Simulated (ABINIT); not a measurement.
# AlP (F-43m): G0W0 with ABINIT, start to end, part 3 of 3

Aim: the G0W0 gap of AlP (F-43m) on PBE, step by step.

ABINIT 10.8.3; PBE and many-body steps on it, plane waves. Known limits of the many-body steps: not at the basis limit; coarse k mesh.

So far. Step 4 (Empty states on the mesh, 4×4×4 mesh, 315 bands): On this mesh the gap is 1.587 eV. Step 5 (Screening, 4×4×4 mesh, 307 bands, screening to 359.2 eV): Local fields lower ε∞ by 12 %. On a Γ-centred mesh this coarse the value itself is usually too large, while a short band sum pulls it down.

**6. Self-energy, 4×4×4 mesh, 307 bands, screening to 359.2 eV**

The self-energy is evaluated for the states that the input lists, and the levels follow from it, in one-shot runs by the linearised quasiparticle equation.

This step: G0W0 on PBE, plane waves, norm-conserving pseudopotentials.

File run.abi:

```
acell 3*1.0 Angstrom
rprim 
  -0.000000000000 2.736483713000 2.736483713000
  2.736483713000 -0.000000000000 2.736483713000
  2.736483713000 2.736483713000 -0.000000000000
ntypat 2
znucl 13 15
natom 2
typat 1 2
xred 
  0.000000000000 0.000000000000 0.000000000000
  0.750000000000 0.750000000000 0.750000000000
pp_dirpath "pseudos"
pseudos "Al.upf, P.upf"
ecut 18
ngkpt 4 4 4
nshiftk 1
shiftk 0 0 0
kptopt 1
chksymbreak 0
istwfk *1
occopt 1
irdwfk 1
optdriver 4
nband 307
gwcalctyp 0
ecutsigx 18
symsigma 1
nkptgw 3
kptgw 
  0.0000000000 0.0000000000 0.0000000000
  0.5000000000 0.5000000000 0.0000000000
  0.5000000000 0.0000000000 0.0000000000
bdgw 
  2 8
  3 6
  3 7
ecuteps 13.2
irdscr 1
ppmodel 1
indata_prefix "in"
outdata_prefix "out"
tmpdata_prefix "tmp"
```

Launch:

```
> OMP_NUM_THREADS=1 mpirun -n 8 abinit run.abi > log
```

Numbers of over 12 decimals in the logs are rounded to 6 here.

The program printed:

```text
.Version 10.8.3 of ABINIT. v10.8.2 released Aug 2026.

 Symmetries : space group F-4 3 m (#216); Bravais cF (face-center cubic)
[... echo of the input left out ...]
== DATASET  1 ==================================================================
-   mpi_nproc: 8, omp_nthreads: 1 (-1 if OMP is not activated)

--- !DatasetInfo
iteration_state: {dtset: 1, }
dimensions: {natom: 2, nkpt: 8, mband: 307, nsppol: 1, nspinor: 1, nspden: 1, mpw: 1036, }
cutoff_energies: {ecut:  18.0, pawecutdg:  -1.0, }
electrons: {nelect:   8.00000000E+00, charge:   0.00000000E+00, occopt:   1.00000000E+00, tsmear:   1.00000000E-02, }

 SIGMA: Calculation of the GW corrections

 Based on a program developped by R.W. Godby, V. Olevano, G. Onida, and L. Reining.
 Incorporated in ABINIT by V. Olevano, G.-M. Rignanese, and M. Torrent.
.Using double precision arithmetic ; gwpc =  8

[... cell and pseudopotentials left out ...]
--------------------------------------------------------------------------------

 ==== K-mesh for the wavefunctions ====
 Number of points in the irreducible wedge :     8
[... list of points left out ...]
 Together with 24 symmetry operations and time-reversal symmetry
 yields    64 points in the full Brillouin Zone.

 ==== Q-mesh for screening function ====
 Number of points in the irreducible wedge :     8
[... list of points left out ...]
 Together with 24 symmetry operations and time-reversal symmetry
 yields    64 points in the full Brillouin Zone.

 vcoul_init : cutoff-mode = AUXILIARY_FUNCTION
 q-points for optical limit:   1
     1)      0.000010    0.000020    0.000030
 setmesh: FFT mesh size selected  =    27x   27x   27
          total number of points  =        19683

 Number of electrons calculated from density =    8.0000; Expected =    8.0000
 average of density, n =  0.028926
 r_s =    2.0209
 omega_plasma =   16.4058 [eV]

 === KS Band Gaps ===
  >>>> For spin  1
   Minimum direct gap =   3.2230 [eV], located at k-point      :   0.0000  0.0000  0.0000
   Fundamental gap    =   1.5875 [eV], Top of valence bands at :   0.0000  0.0000  0.0000
                                       Bottom of conduction at :   0.5000  0.5000  0.0000
 SIGMA fundamental parameters:
 PLASMON POLE MODEL  1
 number of plane-waves for SigmaX                  965
 number of plane-waves for SigmaC and W            609
 number of plane-waves for wavefunctions           965
 number of bands                                   307
 number of independent spin polarizations            1
 number of spinorial components                      1
 number of k-points in IBZ                           8
 number of q-points in IBZ                           8
 number of symmetry operations                      24
 number of k-points in BZ                           64
 number of q-points in BZ                           64
 number of frequencies for dSigma/dE                 9
 frequency step for dSigma/dE [eV]                0.25
 number of omega for Sigma on real axis              0
 max omega for Sigma on real axis  [eV]           0.00
 zcut for avoiding poles [eV]                     0.10

 EPSILON^-1 parameters (SCR file):
 dimension of the eps^-1 matrix on file            609
 dimension of the eps^-1 matrix used               609
 number of plane-waves for wavefunctions           965
 number of bands                                   307
 number of q-points in IBZ                           8
 number of frequencies                               2
 number of real frequencies                          1
 number of imag frequencies                          1

 matrix elements of self-energy operator (all in [eV])

 Perturbative Calculation

--- !SelfEnergy_ee
iteration_state: {dtset: 1, }
kpoint     : [   0.000,    0.000,    0.000, ]
spin       : 1
KS_gap     :    3.223
QP_gap     :    4.130
Delta_QP_KS:    0.907
data: !SigmaeeData |
     Band     E0 <VxcDFT>   SigX SigC(E0)      Z dSigC/dE  Sig(E)    E-E0       E
        2   3.774 -11.888 -14.159   1.204   0.765  -0.308 -12.704  -0.815   2.959
        3   3.774 -11.888 -14.159   1.204   0.765  -0.308 -12.704  -0.815   2.959
        4   3.774 -11.888 -14.159   1.204   0.765  -0.308 -12.704  -0.815   2.959
        5   6.997 -10.045  -5.478  -4.450   0.778  -0.285  -9.954   0.091   7.089
        6   8.322  -9.511  -4.889  -4.403   0.776  -0.288  -9.341   0.170   8.492
        7   8.322  -9.511  -4.889  -4.403   0.776  -0.288  -9.341   0.170   8.492
        8   8.322  -9.511  -4.889  -4.403   0.776  -0.288  -9.341   0.170   8.492

--- !SelfEnergy_ee
iteration_state: {dtset: 1, }
kpoint     : [   0.500,    0.500,    0.000, ]
spin       : 1
KS_gap     :    3.678
QP_gap     :    4.583
Delta_QP_KS:    0.905
data: !SigmaeeData |
     Band     E0 <VxcDFT>   SigX SigC(E0)      Z dSigC/dE  Sig(E)    E-E0       E
        3   1.684 -10.947 -14.037   1.899   0.755  -0.325 -11.846  -0.899   0.785
        4   1.684 -10.947 -14.037   1.899   0.755  -0.325 -11.846  -0.899   0.785
        5   5.362  -8.245  -4.458  -3.779   0.794  -0.259  -8.239   0.006   5.368
        6   6.246  -8.972  -4.931  -3.882   0.790  -0.266  -8.846   0.126   6.372

--- !SelfEnergy_ee
iteration_state: {dtset: 1, }
kpoint     : [   0.500,    0.000,    0.000, ]
spin       : 1
KS_gap     :    3.542
QP_gap     :    4.514
Delta_QP_KS:    0.972
data: !SigmaeeData |
     Band     E0 <VxcDFT>   SigX SigC(E0)      Z dSigC/dE  Sig(E)    E-E0       E
        3   3.014 -11.572 -14.144   1.456   0.761  -0.314 -12.422  -0.850   2.164
        4   3.014 -11.572 -14.144   1.456   0.761  -0.314 -12.422  -0.850   2.164
        5   6.556  -9.554  -5.290  -4.108   0.784  -0.276  -9.432   0.122   6.678
        6   8.586  -9.194  -4.496  -4.456   0.779  -0.283  -9.005   0.189   8.775
        7   8.586  -9.194  -4.496  -4.456   0.779  -0.283  -9.005   0.189   8.775

== END DATASET(S) ==============================================================
================================================================================

 -outvars: echo values of variables after computation  --------
           etotal      0.0000000000E+00
            nband         307
             nkpt           8
          spgroup         216
 [... the other variables as echoed above ...]

 Calculation completed.
```

It took 3.4 min on 8 MPI ranks of Arm Neoverse N1, shared host; peak memory 2.7 GiB.

Numbers from this step:

```yaml
g0w0_gap_on_the_points_computed: 2.409 eV
starting_gap_on_the_mesh: 1.587 eV
k_of_the_valence_top: 0, 0, 0
k_of_the_conduction_bottom: 0.5, 0.5, 0
z_at_the_valence_top: 0.765
z_at_the_conduction_bottom: 0.794
least_direct_g0w0_gap_on_the_computed_points: 4.130 eV
```

The gap on the mesh goes from 1.59 eV to 2.41 eV, a correction of +0.82 eV.

Limits: finite bands, cutoff and mesh; coarse k mesh. v1 is the top filled band, c1 the lowest empty one. Levels before and after the correction, in eV, zero at the valence-band top of each column:

```csv
,conduction bottom,valence top
Kohn-Sham,1.59,0.00
G0W0,2.41,0.00
```

```csv
,level,energy (eV)
Kohn-Sham,Γ v3-v1,0.000
Kohn-Sham,Γ c1,3.223
Kohn-Sham,Γ c2-c4,4.548
Kohn-Sham,(0.5 0.5 0) v2-v1,-2.091
Kohn-Sham,(0.5 0.5 0) c1,1.587
Kohn-Sham,(0.5 0.5 0) c2,2.472
G0W0,Γ v3-v1,0.000
G0W0,Γ c1,4.130
G0W0,Γ c2-c4,5.533
G0W0,(0.5 0.5 0) v2-v1,-2.174
G0W0,(0.5 0.5 0) c1,2.409
G0W0,(0.5 0.5 0) c2,3.413
```

**7. Where the time went**

Times are wall times on 8 MPI ranks of Arm Neoverse N1, shared host, good to a factor of about two.

```csv
step,time,share,memory (GiB)
ground state,3.8 s,1 %,0.46
bands along the symmetry lines,4.8 s,2 %,0.43
empty states on the mesh,5.2 s,2 %,0.53
screening,77 s,26 %,1.4
self-energy,3.4 min,69 %,2.7
```

**8. Outcome**

- PBE gap: 1.59 eV, indirect
- G0W0 gap on the mesh: 2.41 eV
- GW settings: 4×4×4 mesh, 307 bands, screening to 359.2 eV, Godby-Needs plasmon pole
- known limits: not at the basis limit; coarse k mesh

**Reading.** G0W0 moves the gap on the mesh from 1.59 eV to 2.41 eV (+0.82 eV), with Z of 0.77 and 0.79 at the edges. Local fields lower the RPA ε∞ on this mesh from 12.22 to 10.73; a Γ-centred mesh this coarse tends to raise both, most where the direct gap is narrow, while a short band sum lowers them. Only 3 of the mesh's irreducible points were corrected, so a valley elsewhere could overtake. The dearest step here is «self-energy». Bands and cutoff are finite, so the gap is not at the basis limit. The miss can reach some tenths of an eV and take either sign; the mesh is an error of its own. In the G0W0 run levels were corrected at 3 k points alone, so a gap called «on the mesh» is the least over those, and an edge elsewhere would be missed. The 4×4×4 mesh is coarse for this cell, which bears on the long-range parts of exchange and screening.

[Paths, hosts, dates, memory and timing lines, banners, echoed tables and standing remarks are left out of the program output.]

[Logs are printed without paths, hosts, clocks, repeated set-up lines and the standing remarks that a program may print on its own settings, such as how far it seeks lower states.]

[Runs of the session that timed out or met a known fault of the program may be left out.]

[Hosts, paths, dates, database ids (printed as entryN), source tags and the programs' standing remarks are cut or masked in the printed files.]

[G0W0 gaps are taken among the corrected bands and points alone; a level outside them can change the order at an edge.]

[Where the unnamed code stands beside ABINIT at settings called matched, ABINIT's density can come from a denser mesh and the files from another edition; pairs whose starting gaps differed by over 0.03 eV were left out, so agreement reads better than it is.]
